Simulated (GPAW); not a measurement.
Two runs on YPO4 (I4_1/amd).

The database entry behind the starting cell differs from later determinations by our own check (impure mineral, about 0.2 % long), so it need not match the best structure at ambient conditions.

Symmetry: I4_1/amd, No. 141, tetragonal system. Conventional cell: a = 6.895 Å, b = 6.895 Å, c = 6.028 Å, α = 90.00°, β = 90.00°, γ = 90.00°. Nearest to Y lie 8 O at 2.31 to 2.38 Å. Nearest to P lie 4 O at 1.54 Å. Nearest to O lie 1 P at 1.54 Å and 2 Y at 2.31 to 2.38 Å. Farther neighbours and most contacts between anions are not listed.

```cif
data_structure
_symmetry_space_group_name_H-M 'P 1'
_symmetry_Int_Tables_number 1
_cell_length_a 5.7316
_cell_length_b 5.7316
_cell_length_c 5.7316
_cell_angle_alpha 106.051
_cell_angle_beta 106.051
_cell_angle_gamma 116.553
_cell_volume 143.27
loop_
_atom_site_label
_atom_site_type_symbol
_atom_site_fract_x
_atom_site_fract_y
_atom_site_fract_z
_atom_site_occupancy
Y1 Y 0.75000 0.25000 0.50000 1
Y2 Y 0.00000 0.00000 0.00000 1
P3 P 0.50000 0.50000 0.00000 1
P4 P 0.25000 0.75000 0.50000 1
O5 O 0.16610 0.34080 0.82530 1
O6 O 0.09080 0.76550 0.67470 1
O7 O 0.51550 0.34080 0.17470 1
O8 O 0.09080 0.41610 0.32530 1
O9 O 0.58390 0.90920 0.67470 1
O10 O 0.65920 0.83390 0.17470 1
O11 O 0.23450 0.90920 0.32530 1
O12 O 0.65920 0.48450 0.82530 1
```

The cell and positions come from the Crystallography Open Database and are kept as given unless a step says otherwise.

The first (GPAW, G0W0 on LDA, PAW, 4×4×4 mesh, 170 bands, screening to 65 eV, Godby-Needs plasmon pole) moved the gap on the mesh from 5.83 eV to 8.44 eV.

**Question.** What gap does the second give (GPAW, G0W0 with rALDA vertex on LDA, PAW, 4×4×4 mesh, 79 bands, screening to 39 eV, Godby-Needs plasmon pole)?

9.25 eV, that is +0.80 eV from the first. 

These stock PAW sets were not made for GW.

In the G0W0 with rALDA vertex run levels were corrected at 2 k points alone, so a gap called «on the mesh» is the least over those, and an edge elsewhere would be missed.

Wall times in the study that this comes from, which may hold more runs than are used here (GPAW, LDA, YPO4, 12 atoms, k-mesh 4×4×4, cutoff 600 eV), all on 4 MPI ranks of Arm Neoverse V2, shared host:

| run | bands | screening cutoff | frequencies | wall time |
| --- | --- | --- | --- | --- |
| states at fixed density | 180 | – | – | 2.3 min |
| GW | 170 | 65 eV | plasmon pole | 18 min |
| GW | 79 | 39 eV | plasmon pole | 4.5 min |

Each time is that of one step. Some steps read the files of earlier runs, which need not all be listed here.

[Paths, hosts, dates, memory and timing lines, banners, echoed tables and standing remarks are left out of the program output.]

[Logs are printed without paths, hosts, clocks, repeated set-up lines and the standing remarks that a program may print on its own settings, such as how far it seeks lower states.]

[Runs of the session that timed out or met a known fault of the program may be left out.]

[Hosts, paths, dates, database ids (printed as entryN), source tags and the programs' standing remarks are cut or masked in the printed files.]
